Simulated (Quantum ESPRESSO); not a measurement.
# Magnetic state of CeCoSi from several starts, part 2 of 2

A self-consistent run ends on one state, which hangs on the start. Several orders of CeCoSi are started in Quantum ESPRESSO and their energies compared.

Quantum ESPRESSO 7.5; PBE with U = 6 eV on Ce f (atomic projectors); plane waves with SSSP 1.3 efficiency PBE potentials, no spin-orbit coupling.

So far, absolute magnetization (μB): step 2 (run 1, typed as ferro ++++) 2.70.

## Step 3: Run 2 (antiferro +−+−)

pw.in reads:

```
&CONTROL
  calculation = 'scf'
  prefix = 'pwscf'
  outdir = './tmp'
  pseudo_dir = './pseudo'
  disk_io = 'nowf'
/
&SYSTEM
  ibrav = 0
  celldm(1) = 8
  nat = 6
  ntyp = 5
  ecutwfc = 50
  ecutrho = 400
  nbnd = 44
  occupations = 'smearing'
  smearing = 'fd'
  degauss = 0.00734986
  nspin = 2
  starting_magnetization(1) = 0.0833
  starting_magnetization(2) = -0.0833
  starting_magnetization(3) = 0.1176
  starting_magnetization(4) = -0.1176
  starting_magnetization(5) = 0
/
&ELECTRONS
  conv_thr = 1.2d-08
  electron_maxstep = 150
  mixing_beta = 0.3
/
ATOMIC_SPECIES
Ce1   140.1160 Ce.paw.z_12.atompaw.wentzcovitch.v1.2.upf
Ce2   140.1160 Ce.paw.z_12.atompaw.wentzcovitch.v1.2.upf
Co1    58.9332 Co_pbe_v1.2.uspp.F.UPF
Co2    58.9332 Co_pbe_v1.2.uspp.F.UPF
Si     28.0850 Si.pbe-n-rrkjus_psl.1.0.0.UPF
CELL_PARAMETERS alat
   0.9506107588072    0.0000000000000    0.0000000000000
   0.0000000000000    0.9506107588072    0.0000000000000
   0.0000000000000    0.0000000000000    1.6165264180411
ATOMIC_POSITIONS crystal
Ce1     0.0000000000    0.5000000000    0.3167680400
Ce2     0.5000000000    0.0000000000    0.6832319600
Co1     0.0000000000    0.0000000000    0.0000000000
Co2     0.5000000000    0.5000000000    0.0000000000
Si      0.0000000000    0.5000000000    0.8306346900
Si      0.5000000000    0.0000000000    0.1693653100
K_POINTS automatic
10 10 6 0 0 0
HUBBARD {atomic}
U Ce1-4f 6.0000
U Ce2-4f 6.0000
```

The run is started by

```sh
$ OMP_NUM_THREADS=1 mpirun -n 4 pw.x -nk 4 -in pw.in > pw.out
```

Log:

```text
[banner, memory and clock lines left out]
Program PWSCF v.7.5 starts

     file Ce.paw.z_12.atompaw.wentzcovitch.v1.2.upf: wavefunction(s)  6S 0P 5D 0D 4F 0F renormalized
     file Ce.paw.z_12.atompaw.wentzcovitch.v1.2.upf: wavefunction(s)  6S 0P 5D 0D 4F 0F renormalized
     Message from routine setup:
     using ibrav=0 with symmetry is DISCOURAGED, use correct ibrav instead

     bravais-lattice index     =            0
     lattice parameter (alat)  =       8.0000  a.u.
     unit-cell volume          =     747.9253 (a.u.)^3
     number of atoms/cell      =            6
     number of atomic types    =            5
     number of electrons       =        66.00
     number of Kohn-Sham states=           44
     kinetic-energy cutoff     =      50.0000  Ry
     charge density cutoff     =     400.0000  Ry
     scf convergence threshold =      1.2E-08
     mixing beta               =       0.3000
     number of iterations used =            8  plain     mixing
     Exchange-correlation= PBE
                           (   1   4   3   4   0   0   0)
     Hubbard projectors: atomic
     Hubbard parameters of DFT+U (Dudarev formulation) in eV:
     U(Ce1-4f) =  6.0000
     U(Ce2-4f) =  6.0000

     Internal variables: lda_plus_u =T, lda_plus_u_kind = 0

     Internal variables: orbital_resolved =F, hub_pot_fix =F, apply_U = F

     celldm(1)=   8.000000  celldm(2)=   0.000000  celldm(3)=   0.000000
     celldm(4)=   0.000000  celldm(5)=   0.000000  celldm(6)=   0.000000

     crystal axes: (cart. coord. in units of alat)
               a(1) = (   0.950611   0.000000   0.000000 )
               a(2) = (   0.000000   0.950611   0.000000 )
               a(3) = (   0.000000   0.000000   1.616526 )

     reciprocal axes: (cart. coord. in units 2 pi/alat)
               b(1) = (  1.051955  0.000000  0.000000 )
               b(2) = (  0.000000  1.051955  0.000000 )
               b(3) = (  0.000000  0.000000  0.618610 )

     PseudoPot. # 1 for Ce read from file:
     Ce.paw.z_12.atompaw.wentzcovitch.v1.2.upf
     Pseudo is Projector augmented-wave + core cor, Zval = 12.0

     PseudoPot. # 2 for Ce read from file:
     Ce.paw.z_12.atompaw.wentzcovitch.v1.2.upf
     Pseudo is Projector augmented-wave + core cor, Zval = 12.0

     PseudoPot. # 3 for Co read from file:
     Co_pbe_v1.2.uspp.F.UPF
     Pseudo is Ultrasoft + core correction, Zval = 17.0

     PseudoPot. # 4 for Co read from file:
     Co_pbe_v1.2.uspp.F.UPF
     Pseudo is Ultrasoft + core correction, Zval = 17.0

     PseudoPot. # 5 for Si read from file:
     Si.pbe-n-rrkjus_psl.1.0.0.UPF
     Pseudo is Ultrasoft + core correction, Zval =  4.0

     atomic species   valence    mass     pseudopotential
     Ce1              12.00   140.11600     Ce( 1.00)
     Ce2              12.00   140.11600     Ce( 1.00)
     Co1              17.00    58.93320     Co( 1.00)
     Co2              17.00    58.93320     Co( 1.00)
     Si                4.00    28.08500     Si( 1.00)

     Starting magnetic structure
     atomic species   magnetization
     Ce1             0.083
     Ce2            -0.083
     Co1             0.118
     Co2            -0.118
     Si              0.000

      4 Sym. Ops. (no inversion) found

   Cartesian axes

     site n.     atom                  positions (alat units)
         1        Ce1    tau(   1) = (   0.0000000   0.4753054   0.5120639  )
         2        Ce2    tau(   2) = (   0.4753054   0.0000000   1.1044625  )
         3        Co1    tau(   3) = (   0.0000000   0.0000000   0.0000000  )
         4        Co2    tau(   4) = (   0.4753054   0.4753054   0.0000000  )
         5        Si     tau(   5) = (   0.0000000   0.4753054   1.3427429  )
         6        Si     tau(   6) = (   0.4753054   0.0000000   0.2737835  )

     number of k points=   144  Fermi-Dirac smearing, width (Ry)=  0.0073

     Number of k-points >= 100: set verbosity='high' to print them.

     Dense  grid:   101023 G-vectors     FFT dimensions: (  50,  50,  90)

     Smooth grid:    35647 G-vectors     FFT dimensions: (  36,  36,  60)

     Check: negative core charge=   -0.000009
     Generating pointlists ...
     new r_m :   0.2882 (alat units)  2.3056 (a.u.) for type    1
     new r_m :   0.2882 (alat units)  2.3056 (a.u.) for type    2
     new r_m :   0.2263 (alat units)  1.8101 (a.u.) for type    3
     new r_m :   0.2263 (alat units)  1.8101 (a.u.) for type    4
     new r_m :   0.2263 (alat units)  1.8101 (a.u.) for type    5

     Initial potential from superposition of free atoms

     starting charge      63.9849, renormalised to      66.0000

     STARTING HUBBARD OCCUPATIONS:

     =================== HUBBARD OCCUPATIONS ===================
     ------------------------ ATOM    1 ------------------------
     Tr[ns(  1)] (up, down, total) =   1.00000  0.00000  1.00000
     Atomic magnetic moment for atom   1 =   1.00000
     [... lines left out ...]
     ------------------------ ATOM    2 ------------------------
     Tr[ns(  2)] (up, down, total) =   0.00000  1.00000  1.00000
     Atomic magnetic moment for atom   2 =  -1.00000
     [... lines left out ...]
     Number of occupied Hubbard levels =    2.0000

     Atomic wfc used for Hubbard projectors are NOT orthogonalized

     Starting wfcs are   98 randomized atomic wfcs
     Checking if some PAW data can be deallocated...

     Self-consistent Calculation

     iteration #  1     ecut=    50.00 Ry     beta= 0.30
     Davidson diagonalization with overlap
     ethr =  1.00E-02,  avg # of iterations =  2.7

     =================== HUBBARD OCCUPATIONS ===================
     ------------------------ ATOM    1 ------------------------
     Tr[ns(  1)] (up, down, total) =   1.87437  1.44483  3.31921
     Atomic magnetic moment for atom   1 =   0.42954
     [... lines left out ...]
     ------------------------ ATOM    2 ------------------------
     Tr[ns(  2)] (up, down, total) =   0.08364  0.07880  0.16245
     Atomic magnetic moment for atom   2 =   0.00484
     [... lines left out ...]
     Number of occupied Hubbard levels =    3.4817

     total energy              =   -1574.99088880 Ry
     estimated scf accuracy    <      15.25915877 Ry

     total magnetization       =     0.65 Bohr mag/cell
     absolute magnetization    =     3.65 Bohr mag/cell

     iteration #  2     ecut=    50.00 Ry     beta= 0.30
     Davidson diagonalization with overlap
     ethr =  1.00E-02,  avg # of iterations =  4.6

     total energy              =   -1580.17557514 Ry
     estimated scf accuracy    <      31.09694785 Ry

     total magnetization       =    -0.03 Bohr mag/cell
     absolute magnetization    =     0.80 Bohr mag/cell

     [... further iterations left out ...]

     iteration #103     ecut=    50.00 Ry     beta= 0.30
     Davidson diagonalization with overlap
     ethr =  5.19E-11,  avg # of iterations =  4.0

     negative rho (up, down):  3.941E-03 3.981E-03

     total energy              =   -1584.02132856 Ry
     estimated scf accuracy    <       0.00000002 Ry

     total magnetization       =     0.65 Bohr mag/cell
     absolute magnetization    =     2.96 Bohr mag/cell

     iteration #104     ecut=    50.00 Ry     beta= 0.30
     Davidson diagonalization with overlap
     ethr =  3.30E-11,  avg # of iterations =  5.8

     negative rho (up, down):  3.941E-03 3.981E-03

     Magnetic moment per site  (integrated on atomic sphere of radius R)
     atom   1 (R=0.288)  charge=  9.1316  magn= -0.9811
     atom   2 (R=0.288)  charge=  9.1308  magn=  0.9736
     atom   3 (R=0.226)  charge= 15.3201  magn=  0.3485
     atom   4 (R=0.226)  charge= 15.3186  magn=  0.3783
     atom   5 (R=0.226)  charge=  1.8003  magn= -0.0104
     atom   6 (R=0.226)  charge=  1.8009  magn= -0.0040

     End of self-consistent calculation

     =================== HUBBARD OCCUPATIONS ===================
     ------------------------ ATOM    1 ------------------------
     Tr[ns(  1)] (up, down, total) =   0.05651  1.04153  1.09804
     Atomic magnetic moment for atom   1 =  -0.98501
     [... lines left out ...]
     ------------------------ ATOM    2 ------------------------
     Tr[ns(  2)] (up, down, total) =   1.04222  0.05777  1.09999
     Atomic magnetic moment for atom   2 =   0.98445
     [... lines left out ...]
     Number of occupied Hubbard levels =    2.1980

     Number of k-points >= 100: set verbosity='high' to print the bands.

     the Fermi energy is    13.8082 ev

!    total energy              =   -1584.02132870 Ry
     estimated scf accuracy    <       0.00000001 Ry
     smearing contrib. (-TS)   =      -0.00881778 Ry
     internal energy E=F+TS    =   -1584.01251092 Ry

     The total energy is F=E-TS. E is the sum of the following terms:
     one-electron contribution =    -607.08710925 Ry
     hartree contribution      =     342.56446585 Ry
     xc contribution           =    -105.65915045 Ry
     ewald contribution        =    -404.15024127 Ry
     Hubbard energy            =       0.05216906 Ry
     one-center paw contrib.   =    -809.73264486 Ry

     total magnetization       =     0.65 Bohr mag/cell
     absolute magnetization    =     2.96 Bohr mag/cell

     convergence has been achieved in 104 iterations
```

Run time: 42 min. Hardware: 4 MPI ranks of Intel Xeon Platinum 8488C (Sapphire Rapids), shared host; peak memory 2.6 GiB.

Spin moment in the atom's sphere by atom:

| atom | spin moment in the atom's sphere (μB) |
| --- | --- |
| Ce1 | -0.981 |
| Ce2 | 0.974 |
| Co3 | 0.348 |
| Co4 | 0.378 |
| Si5 | -0.010 |
| Si6 | -0.004 |

Read from the output:

```
smearing term TS       : 0.1200 eV
magnetization          : 0.65 μB
absolute magnetization : 2.958 μB
final state            : ferrimagnetic
```

The typed signs were not kept.

## Step 4: Energies of the orders

An order is kept where moments of 0.15 μB or more survive with the typed signs; meshes match where a doubled cell samples the same k points as the first cell.

Ferrimagnetic means that a moment over 0.15 μB on a transition or rare-earth metal, induced ones included, opposes the net moment. Orders:

| start | final state | typed order kept | energy over the lowest (meV a seeded atom) | largest site moment (μB) | net moment (μB a cell of the first run) | mesh matched | CPU time (s) |
| --- | --- | --- | --- | --- | --- | --- | --- |
| ferro ++++ | ferromagnetic | yes | 728.6 | 0.6542 | 2.543 | yes | 3497 |
| antiferro +-+- | ferrimagnetic | no | 0 | 0.9811 | 0.65 | yes | 9999 |

## Step 5: Fillings of the first corrected shells

| start | type | spin | occupation numbers |
| --- | --- | --- | --- |
| ferro ++++ | Ce | up | 0.011 0.011 0.013 0.158 0.174 0.174 0.188 |
| ferro ++++ | Ce | down | 0.011 0.011 0.013 0.013 0.014 0.014 0.014 |
| ferro ++++ | Ce | up | 0.011 0.011 0.013 0.158 0.174 0.174 0.188 |
| ferro ++++ | Ce | down | 0.011 0.011 0.013 0.013 0.014 0.014 0.014 |
| antiferro +-+- | Ce1 | up | 0.007 0.007 0.007 0.009 0.009 0.009 0.009 |
| antiferro +-+- | Ce1 | down | 0.007 0.008 0.009 0.009 0.009 0.010 0.989 |
| antiferro +-+- | Ce2 | up | 0.007 0.007 0.009 0.009 0.009 0.010 0.991 |
| antiferro +-+- | Ce2 | down | 0.007 0.007 0.007 0.009 0.009 0.009 0.010 |

## Step 6: Outcome

```
moments, largest by run                         : 0.654, 0.981 μB
spread of the energies of the runs with moments : 729 meV a seeded atom
```

**Reading.** Under a U these runs seem to end in unlike orbital states: the fillings of their corrected shells differ, or their energies lie too far apart for exchange alone. The differences are then no exchange energies, and the ranking says little of the magnetic order. Seeding all runs from one set of occupation matrices is the usual remedy. Open 4f shells have many stationary orbital fillings, so the state need not be the lowest, and spin-only moments miss the orbital part. Energies are free energies at an electronic temperature of 1160 K, which lowers moments and differences where the moments are itinerant.

[Logs and program files are shortened in this print: banners, set-up blocks, solver, clock and traceback lines can be left out without a mark of their own.]

[Logs are printed without paths, hosts, clocks, repeated set-up lines and the standing remarks that a program may print on its own settings, such as how far it seeks lower states.]

[Hosts, paths, dates, database ids (printed as entryN), source tags and the programs' standing remarks are cut or masked in the printed files.]

[Where a cell is said to come from a database of computed structures, the database is the Materials Project.]
